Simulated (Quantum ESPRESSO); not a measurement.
# Ti K-edge XANES of MgTi2O4 (I-4m2), part 2 of 4

Aim: the near-edge shape at the Ti K edge of MgTi2O4 (I-4m2), and what the core hole does to it.

Quantum ESPRESSO 7.5; X-ray absorption near-edge structure, plane-wave PAW PBEsol, one-electron final states by a Lanczos continued fraction.

So far. Step 2 (The field without a hole): The mesh shows no gap, so the system is treated as a metal and the core electron is put at the Fermi level (neutral cell). Step 3 (Spectrum without a core hole, Ti atom 1): Main maxima below 30 eV (height): 10.8 eV (1.14), 18.2 eV (3.22) and 26.6 eV (1.33). A K edge sees empty p states. The first eV above the zero hold little dipole weight, as the lowest empty bands are of d character; the main edge, of 4p character, rises through 0.6 near 7 eV above the zero.

## (5) Spectrum without a core hole, Ti atom 2

This cheap baseline ignores the attraction of the hole: it shows the absorber's empty states as they are in the ground state.

The absorber has 4 O at 2.06 Å and 2 O at 2.07 Å (octahedral, site symmetry -4m2).

Input file xspectra.in:

```
&input_xspectra
   calculation='xanes_dipole', edge='K'
   prefix='x', outdir='tmp', xiabs=2, xe0=9.5758
   xonly_plot=.false., x_save_file='xanes.sav'
   xniter=3000, xcheck_conv=20, xerror=0.005
   xcoordcrys=.false., xepsilon(1)=1, xepsilon(2)=0, xepsilon(3)=0
/
&plot
   xnepoint=413, xemin=-10, xemax=45, terminator=.true., cut_occ_states=.true.
   xgamma=0.4
/
&pseudos
   filecore='../Ti.wfc'
/
&cut_occ
   cut_desmooth=0.1, cut_stepl=0.05, cut_stepu=0.05, cut_ierror=1e-5
/
8 8 8 0 0 0
```

Run with:

```sh
OMP_NUM_THREADS=1 mpirun --oversubscribe --bind-to none -np 4 xspectra.x -nk 4 -in xspectra.in > xspectra.out
```

What it wrote:

```text
     [... banner and references ...]
Reading input_file

     calculation: xanes_dipole

     xepsilon  [cartesian coordinates]:   1.000000   0.000000   0.000000

     xonly_plot: FALSE
        => complete calculation: Lanczos + spectrum plot

     filecore (core-wavefunction file): ../Ti.wfc

     main plot parameters:
        cut_occ_states: TRUE
        gamma_mode:  constant
        -> using xgamma [eV]:  0.40
        xemin [eV]: -10.00
        xemax [eV]:  45.00
        xnepoint:  413
        xe0 [eV]:   9.575800 (energy zero read in input file)

[...]
Results of STEP 1 successfully written in x_save_file
     x_save_file name:
     ->  xanes.sav
     x_save_file version:  2

     ... End STEP 1 ...

     ... Begin STEP 2 ...

     The spectrum is calculated using the following parameters:
        xe0 [eV]:    9.5758
        the occupied states are elimintate from the spectrum
        xemin [eV]: -10.00
        xemax [eV]:  45.00
        xnepoint:  413
        constant broadening parameter [eV]:    0.400
        Core level energy [eV]:  -4966.
         (from electron binding energy of neutral atoms in X-ray data booklet)

     Cross-section successfully written in xanes.dat

     ... End STEP 2 ...

                                END JOB XSpectra
```

It took 6.8 min on 4 MPI ranks of Intel Xeon Platinum 8488C (Sapphire Rapids), shared host; peak memory 0.15 GiB; 27 min of CPU time.

The Ti K spectrum, Ti atom 2, no core hole (energy from the energy zero of the input (xe0, at the border of filled and empty states); intensity scaled to a mean of 1 over the first 20 eV; the points at xe0, where the cut of filled states can leave a spike, are interpolated; polarised curves are means over the symmetry-equivalent atoms):

```tsv
E (eV)	isotropic	ε ⊥ c	ε ∥ c
-2.0	0.02	0.02	0.02
-1.4	0.02	0.02	0.02
-0.8	0.02	0.02	0.02
-0.2	0.03	0.03	0.02
0.4	0.03	0.03	0.03
1.0	0.05	0.05	0.04
1.6	0.07	0.07	0.06
2.2	0.10	0.12	0.06
2.8	0.15	0.19	0.06
3.4	0.20	0.26	0.06
4.0	0.18	0.22	0.08
4.6	0.17	0.19	0.12
5.2	0.17	0.16	0.19
5.8	0.26	0.20	0.38
6.4	0.39	0.27	0.64
7.0	0.50	0.45	0.59
7.6	0.62	0.62	0.63
8.2	0.69	0.70	0.67
8.8	0.70	0.71	0.69
9.4	0.64	0.66	0.61
10.0	0.62	0.62	0.61
10.6	0.79	0.74	0.89
11.2	0.92	0.86	1.04
11.8	0.80	0.78	0.85
12.4	0.79	0.76	0.84
13.0	0.90	0.80	1.11
13.6	0.87	0.82	0.97
14.2	1.01	0.99	1.04
14.8	1.07	1.09	1.03
15.4	1.32	1.28	1.41
16.0	1.91	1.83	2.08
16.6	2.63	2.52	2.85
17.2	3.24	3.12	3.49
17.8	3.43	3.35	3.61
18.4	3.30	3.45	2.98
19.0	2.66	2.85	2.30
19.6	2.03	2.17	1.74
20.2	1.77	1.75	1.81
20.8	1.63	1.45	1.97
21.4	1.43	1.28	1.73
22.0	1.32	1.31	1.34
22.6	1.20	1.26	1.09
23.2	0.84	0.88	0.74
23.8	0.79	0.86	0.66
24.4	0.85	0.96	0.65
25.0	0.97	1.09	0.72
25.6	0.99	1.04	0.90
26.2	1.06	1.03	1.12
26.8	1.27	1.17	1.46
27.4	1.25	1.19	1.37
28.0	1.38	1.29	1.56
28.6	1.46	1.41	1.57
29.2	1.62	1.51	1.86
29.8	1.87	1.82	1.98
30.4	2.06	2.16	1.87
31.0	1.91	2.07	1.60
31.6	1.77	1.97	1.36
```

Main maxima below 30 eV (height): 8.8 eV (0.70), 11.1 eV (0.93) and 17.8 eV (3.44). 

## (6) Another broadening

The final state's lifetime shortens with energy, so measured features broaden above the edge; the saved Lanczos coefficients are redrawn with a width that grows.

Input file xspectra_plot.in:

```
&input_xspectra
   calculation='xanes_dipole', edge='K'
   prefix='x', outdir='tmp', xiabs=2, xe0=9.5758
   xonly_plot=.true., x_save_file='xanes.sav'
   xniter=3000, xcheck_conv=20, xerror=0.005
   xcoordcrys=.false., xepsilon(1)=1, xepsilon(2)=0, xepsilon(3)=0
/
&plot
   xnepoint=413, xemin=-10, xemax=45, terminator=.true., cut_occ_states=.true.
   gamma_mode='variable', gamma_energy(1)=4, gamma_energy(2)=25, gamma_value(1)=0.47, gamma_value(2)=4
/
&pseudos
   filecore='../Ti.wfc'
/
&cut_occ
   cut_desmooth=0.1, cut_stepl=0.05, cut_stepu=0.05, cut_ierror=1e-5
/
8 8 8 0 0 0
```

Run with:

```sh
OMP_NUM_THREADS=1 xspectra.x -in xspectra_plot.in > xspectra_plot.out
```

What it wrote:

```text
     [... banner and references ...]
Reading input_file
     -------------------------------------------------------------------------

     calculation: xanes_dipole

     xonly_plot: TRUE
        => only the spectrum plot

     main plot parameters:
        cut_occ_states: TRUE
        gamma_mode:  variable
        -> first, constant up to point ( 4.00, 0.47) [eV]
        -> then, linear up to point (25.00, 4.00) [eV]
        -> finally, constant up to xemax
        xemin [eV]: -10.00
        xemax [eV]:  45.00
        xnepoint:  413
[...]
xemin [eV]: -10.00
        xemax [eV]:  45.00
        xnepoint:  413
        energy-dependent broadening parameter:
         -> first, constant up to point ( 4.00, 0.47) [eV]
         -> then, linear up to point (25.00, 4.00) [eV]
         -> finally, constant up to xemax
        Core level energy [eV]:  -4966.
         (from electron binding energy of neutral atoms in X-ray data booklet)

     Cross-section successfully written in xanes.dat

     -------------------------------------------------------------------------
                                END JOB XSpectra
     -------------------------------------------------------------------------
[key lines of the parts left out:]
Fermi level [eV]:   9.9396
```

Elapsed: 17 s, on 1 MPI rank; peak memory 0.07 GiB.

With a Lorentzian half width 0.47 eV up to 4 eV, rising linearly to 4 eV at 25 eV, the maxima are 17.8 eV (2.22).

## (7) Supercell without a hole, the energy reference

The photon energy needs a difference of total energies, so the cell and mesh of the coming hole run are first run without a hole.

Input file scf.in:

```
&control
   calculation='scf', prefix='x', pseudo_dir='../pp', outdir='tmp', tprnfor=.true.
/
&system
   ibrav=0, nat=14, ntyp=3, nbnd=52
   ecutwfc=58, ecutrho=430
   occupations='smearing', smearing='mv', degauss=0.015
/
&electrons
   conv_thr=1.4e-07, electron_maxstep=120
   mixing_beta=0.5
/
ATOMIC_SPECIES
Ti 1.0 Ti.pbesol-nx-kjpaw.UPF
Mg 1.0 Mg.pbesol-spnl-kjpaw.UPF
O 1.0 O.pbesol-n-kjpaw.UPF
CELL_PARAMETERS angstrom
  -2.05745379 2.05745379 4.23228922
  2.05745379 -2.05745379 4.23228922
  4.11490758 4.11490758 0.00000000
ATOMIC_POSITIONS crystal
Ti   0.50000000 0.00000000 0.25000000
Ti   0.00000000 0.50000000 0.75000000
Ti   0.50000000 0.50000000 0.00000000
Ti   0.00000000 0.00000000 0.50000000
Mg   0.00000000 0.50000000 0.25000000
Mg   0.50000000 0.00000000 0.75000000
O    0.75039750 0.25039750 0.25000000
O    0.25039750 0.75039750 0.75000000
O    0.25489300 0.25489300 0.00000000
O    0.75489300 0.75489300 0.50000000
O    0.24960250 0.74960250 0.25000000
O    0.74960250 0.24960250 0.75000000
O    0.74510700 0.74510700 0.00000000
O    0.24510700 0.24510700 0.50000000
K_POINTS automatic
5 5 5 0 0 0
```

Run with:

```sh
OMP_NUM_THREADS=1 mpirun --oversubscribe --bind-to none -np 4 pw.x -nk 4 -in scf.in > scf.out
```

What it wrote:

```text
     [... banner and references ...]
[banner, memory and clock lines left out]
Found identity + (  0.5000 -0.5000 -0.5000) symmetry
     This is a supercell, fractional translations are disabled
     using ibrav=0 with symmetry is DISCOURAGED, use correct ibrav instead

     G-vector sticks info

     bravais-lattice index     =            0
     lattice parameter (alat)  =       9.7056  a.u.
     unit-cell volume          =     967.2130 (a.u.)^3
[...]
atom    1 type  1   force =    -0.00000104   -0.00000104    0.00000000
     atom    2 type  1   force =     0.00000104    0.00000104    0.00000000
     atom    3 type  1   force =     0.00000000    0.00000000   -0.00000000
[...]
atom   13 type  3   force =     0.00000000   -0.00000000   -0.00090649
     atom   14 type  3   force =     0.00000000   -0.00000000   -0.00090164

     Total force =     0.003114     Total SCF correction =     0.000173

     XML data file, charge density, pseudopotentials, collected wavefunctions
[key lines of the parts left out:]
!    total energy              =    -954.66476778 Ry
the Fermi energy is     9.5911 ev
convergence has been achieved in  19 iterations
```

Run time: 1.9 min. Hardware: 4 MPI ranks; peak memory 0.32 GiB; 7.7 min of CPU time.

Reference energy: -120062.499 eV with the cores included.

## (8) The atom with a core hole

The frozen core must hold the hole, so the absorber gets a data set of its own.

Input file Ti.pbesol-nx-kjpaw-1sch.ld1.in:

```
&input
   title='Ti', zed=22., rel=1, iswitch=3, dft='PBESOL',
   config='1s1 2s2 2p6 3s2 3p6 4s2 4p0 3d3'
/
&inputp
   file_pseudopw='Ti.pbesol-nx-kjpaw-1sch.UPF', author='',
   lpaw=.true.,
   pseudotype=3,
   lloc=-1,
   rcloc=2.55,
   which_augfun='PSQ',
   rmatch_augfun_nc=.true.,
   nlcc=.true.,
   new_core_ps=.true.,
   rcore=1.3,
   tm=.true.,
   zval=5,
   lgipaw_reconstruction=.true., use_paw_as_gipaw=.true.
/
6
4S  1  0  2.00  0.00  2.00  2.75  0.0
4S  1  0  0.00  3.00  2.00  2.75  0.0
4P  2  1  0.00  0.00  2.00  2.75  0.0
4P  2  1  0.00  3.00  2.00  2.75  0.0
3D  3  2  3.00  0.00  1.20  2.30  0.0
3D  3  2  0.00  0.30  1.20  2.30  0.0
```

Run with:

```sh
ld1.x < Ti.pbesol-nx-kjpaw-1sch.ld1.in > Ti.pbesol-nx-kjpaw-1sch.ld1.out
```

What it wrote:

```text
     [... banner and references ...]
PAW data will be used for GIPAW calculation
     --------------------------- All-electron run ----------------------------

     Ti
     scalar relativistic calculation

     atomic number is 22.00
     dft =PBESOL   lsd =0 sic =0 latt =0  beta=0.20 tr2=1.0E-14
     Exchange-correlation= PBESOL
                           (   1   4  10   8   0   0   0)
     mesh =1177 r(mesh) = 100.37945 a.u. xmin = -7.00 dx = 0.01250
     1 Ry =  13.60569312 eV, c = 137.03599908

     n l     nl                  e(Ry)          e(Ha)          e(eV)
     1 0     1S 1( 1.00)      -375.2499      -187.6250     -5105.5354
     2 0     2S 1( 2.00)       -42.9929       -21.4965      -584.9488
     2 1     2P 1( 6.00)       -36.9039       -18.4519      -502.1028
[...]
final scf error:  7.9E-15 reached in  34 iterations

     Etot =   -1339.233061 Ry,    -669.616530 Ha,  -18221.194045 eV

     Ekin =    1348.218736 Ry,     674.109368 Ha,   18343.450390 eV
     Encl =   -3264.281020 Ry,   -1632.140510 Ha,  -44412.805822 eV
     Eh   =     647.016549 Ry,     323.508274 Ha,    8803.108610 eV
     Exc  =     -70.187326 Ry,     -35.093663 Ha,    -954.947223 eV

     normalization and overlap integrals

     s(1S/1S) =  1.000000  <r> =   0.0687  <r2> =    0.0063  r(max) =   0.0449
     s(1S/2S) = -0.002294
     s(1S/3S) = -0.000832
     s(1S/4S) = -0.000221
     s(2S/2S) =  1.000000  <r> =   0.3142  <r2> =    0.1166  r(max) =   0.2616
[...]
s(2P/2P) =  1.000000  <r> =   0.2753  <r2> =    0.0933  r(max) =   0.2089
     s(2P/3P) = -0.000379
     s(2P/4P) = -0.000073
     s(3S/3S) =  1.000000  <r> =   0.9642  <r2> =    1.0732  r(max) =   0.8365
[...]
Ekin =    1348.218736 Ry,     674.109368 Ha,   18343.450390 eV
     Encl =   -3264.281020 Ry,   -1632.140510 Ha,  -44412.805822 eV
     Eh   =     647.016549 Ry,     323.508274 Ha,    8803.108610 eV
     Exc  =     -70.187326 Ry,     -35.093663 Ha,    -954.947223 eV

     normalization and overlap integrals

[...]
s(2S/4S) = -0.000124
     s(2P/2P) =  1.000000  <r> =   0.2753  <r2> =    0.0933  r(max) =   0.2089
     s(2P/3P) = -0.000379
     s(2P/4P) = -0.000073
     s(3S/3S) =  1.000000  <r> =   0.9642  <r2> =    1.0732  r(max) =   0.8365
     s(3S/4S) = -0.000070
     s(3P/3P) =  1.000000  <r> =   1.0188  <r2> =    1.2243  r(max) =   0.8470
     s(3P/4P) = -0.000043
     s(4S/4S) =  1.000000  <r> =   3.3909  <r2> =   13.2806  r(max) =   2.8122
     s(4P/4P) =  1.000000  <r> =   4.6492  <r2> =   25.6325  r(max) =   3.6563
     s(3D/3D) =  1.000000  <r> =   1.4284  <r2> =    2.7640  r(max) =   0.8904

     ------------------------ End of All-electron run ------------------------

     ---------------------- Testing the pseudopotential ----------------------

     Ti
     scalar relativistic calculation

     atomic number is 22.00   valence charge is  5.00
     dft = SLA  PW   PSX  PSC   lsd =0 sic =0 latt =0  beta=0.20 tr2=1.0E-14
     mesh =1177 r(mesh) = 100.37945 xmin = -7.00 dx = 0.01250

     n l     nl             e AE (Ry)        e PS (Ry)    De AE-PS (Ry)
[...]
2 1     4P   1( 0.00)       -0.10859       -0.10859       -0.00000
     3 2     3D   1( 3.00)       -0.40361       -0.40361        0.00000

     eps = 3.6E-18  iter =  4

     Etot =   -1339.233061 Ry,    -669.616530 Ha,  -18221.194045 eV
     Etotps =   -77.014915 Ry,     -38.507457 Ha,   -1047.841295 eV

     Ekin =      31.064069 Ry,      15.532034 Ha,     422.648189 eV
     Encl =     -48.927781 Ry,     -24.463890 Ha,    -665.696372 eV
     Ehrt =      11.036122 Ry,       5.518061 Ha,     150.154092 eV
     Ecxc =     -70.187325 Ry,     -35.093662 Ha,    -954.947204 eV
     (Ecc =     -16.411763 Ry,      -8.205882 Ha,    -223.293415 eV)

     ---------------------- End of pseudopotential test ----------------------
```

Elapsed: 1.3 s, on 1 MPI rank; peak memory 0.12 GiB.

Removing the core electron and adding it to the valence shell costs the free atom 4979.2 eV.

## (9) Supercell with XCH, Ti atom 1

The holes are 5.1 Å apart. The excited electron is kept in the cell, where it fills the lowest empty states and screens the hole.

scf.in, as its differences from that of step 7:

```diff
@@ -4,3 +4,3 @@
 &system
-   ibrav=0, nat=14, ntyp=3, nbnd=52
+   ibrav=0, nat=14, ntyp=4, nbnd=53
    ecutwfc=58, ecutrho=430
@@ -13,2 +13,3 @@
 ATOMIC_SPECIES
+Ti0 1.0 Ti.pbesol-nx-kjpaw-1sch.UPF
 Ti 1.0 Ti.pbesol-nx-kjpaw.UPF
@@ -21,3 +22,3 @@
 ATOMIC_POSITIONS crystal
-Ti   0.50000000 0.00000000 0.25000000
+Ti0  0.50000000 0.00000000 0.25000000
 Ti   0.00000000 0.50000000 0.75000000
```

Run with:

```sh
OMP_NUM_THREADS=1 mpirun --oversubscribe --bind-to none -np 4 pw.x -nk 4 -in scf.in > scf.out
```

What it wrote:

```text
     [... banner and references ...]
[banner, memory and clock lines left out]
using ibrav=0 with symmetry is DISCOURAGED, use correct ibrav instead

     G-vector sticks info

     bravais-lattice index     =            0
     lattice parameter (alat)  =       9.7056  a.u.
     unit-cell volume          =     967.2130 (a.u.)^3
     number of atoms/cell      =           14
     number of atomic types    =            4
     number of electrons       =        85.00
     number of Kohn-Sham states=           53
     kinetic-energy cutoff     =      58.0000  Ry
     charge density cutoff     =     430.0000  Ry
     scf convergence threshold =      1.4E-07
     mixing beta               =       0.5000
     number of iterations used =            8  plain     mixing
     Exchange-correlation= SLA  PW   PSX  PSC
                           (   1   4  10   8   0   0   0)

     celldm(1)=   9.705635  celldm(2)=   0.000000  celldm(3)=   0.000000
     celldm(4)=   0.000000  celldm(5)=   0.000000  celldm(6)=   0.000000

     crystal axes: (cart. coord. in units of alat)
               a(1) = (  -0.400595   0.400595   0.824044 )
               a(2) = (   0.400595  -0.400595   0.824044 )
               a(3) = (   0.801189   0.801189   0.000000 )

     reciprocal axes: (cart. coord. in units 2 pi/alat)
               b(1) = ( -0.624072  0.624072  0.606764 )
               b(2) = (  0.624072 -0.624072  0.606764 )
               b(3) = (  0.624072  0.624072  0.000000 )

     PseudoPot. #1 for Ti:     Pseudo is Projector augmented-wave + core cor, Zval =  5.0

     PseudoPot. #2 for Ti:     Pseudo is Projector augmented-wave + core cor, Zval =  4.0

[...]
ethr =  5.13E-10,  avg # of iterations =  5.7

     End of self-consistent calculation

          k = 0.0000 0.0000 0.0000 (  7213 PWs)   bands (ev):

   -65.7847 -65.7561 -32.7531 -32.7457 -32.7253 -32.7177 -32.7161 -32.6854
   -11.2585 -10.3804 -10.2403 -10.1855  -9.6222  -9.1869  -9.1568  -9.0027
     0.8487   1.8230   2.1411   2.6869   2.7128   2.7130   2.8167   3.1328
     3.3693   3.8889   4.0851   4.0919   4.1819   4.2458   4.2484   4.2878
     4.7264   4.9443   4.9464   4.9825   6.1753   6.6386   6.6456   7.1328
     8.2774   9.2985   9.3007   9.9766  10.2854  10.3148  10.5296  10.6610
    10.6706  10.6773  10.8430  10.8486  11.1339

     [... bands of 26 further k-points ...]

     the Fermi energy is     9.4438 ev

!    total energy              =    -946.56031858 Ry
     total all-electron energy =     -8458.469855 Ry
     estimated scf accuracy    <       0.00000007 Ry
     smearing contrib. (-TS)   =      -0.00010258 Ry
     internal energy E=F+TS    =    -946.56021601 Ry

     The total energy is F=E-TS. E is the sum of the following terms:
     one-electron contribution =    -248.38520746 Ry
     hartree contribution      =     174.49371861 Ry
     xc contribution           =    -177.32998240 Ry
     ewald contribution        =    -358.46220536 Ry
     one-center paw contrib.   =    -336.87653939 Ry

     convergence has been achieved in  24 iterations

     Forces acting on atoms (cartesian axes, Ry/au):

     atom    1 type  1   force =    -0.00000000    0.00000000   -0.00000000
     atom    2 type  2   force =     0.00000000    0.00000000   -0.00000000
     atom    3 type  2   force =     0.02430793    0.02430793    0.00000000
[...]
atom   13 type  4   force =    -0.00856952   -0.00217463   -0.00377693
     atom   14 type  4   force =     0.00856952    0.00217463   -0.00377693

     Total force =     0.053371     Total SCF correction =     0.000119

     XML data file, charge density, pseudopotentials, collected wavefunctions
```

The job ended after 2.7 min (4 MPI ranks; peak memory 0.32 GiB; 11 min of CPU time).

Energy with the hole: -115083.345 eV, cores included.

[end of part 2 of 4]

[Banner, clock and machine lines of the logs are left out without a mark of their own.]

[Logs are printed without paths, hosts, clocks, repeated set-up lines and the standing remarks that a program may print on its own settings, such as how far it seeks lower states.]

[Hosts, paths, dates, database ids (printed as entryN), source tags and the programs' standing remarks are cut or masked in the printed files.]

[Lists of maxima count a maximum above −3 eV only where it reaches 4 % of the highest in the window and stands out from its surroundings by 2 % of it (1.5 % where it reaches 55 %); shoulders and weaker maxima are passed over, and of the rest the first, up to two pre-edge ones and the few strongest are named.]
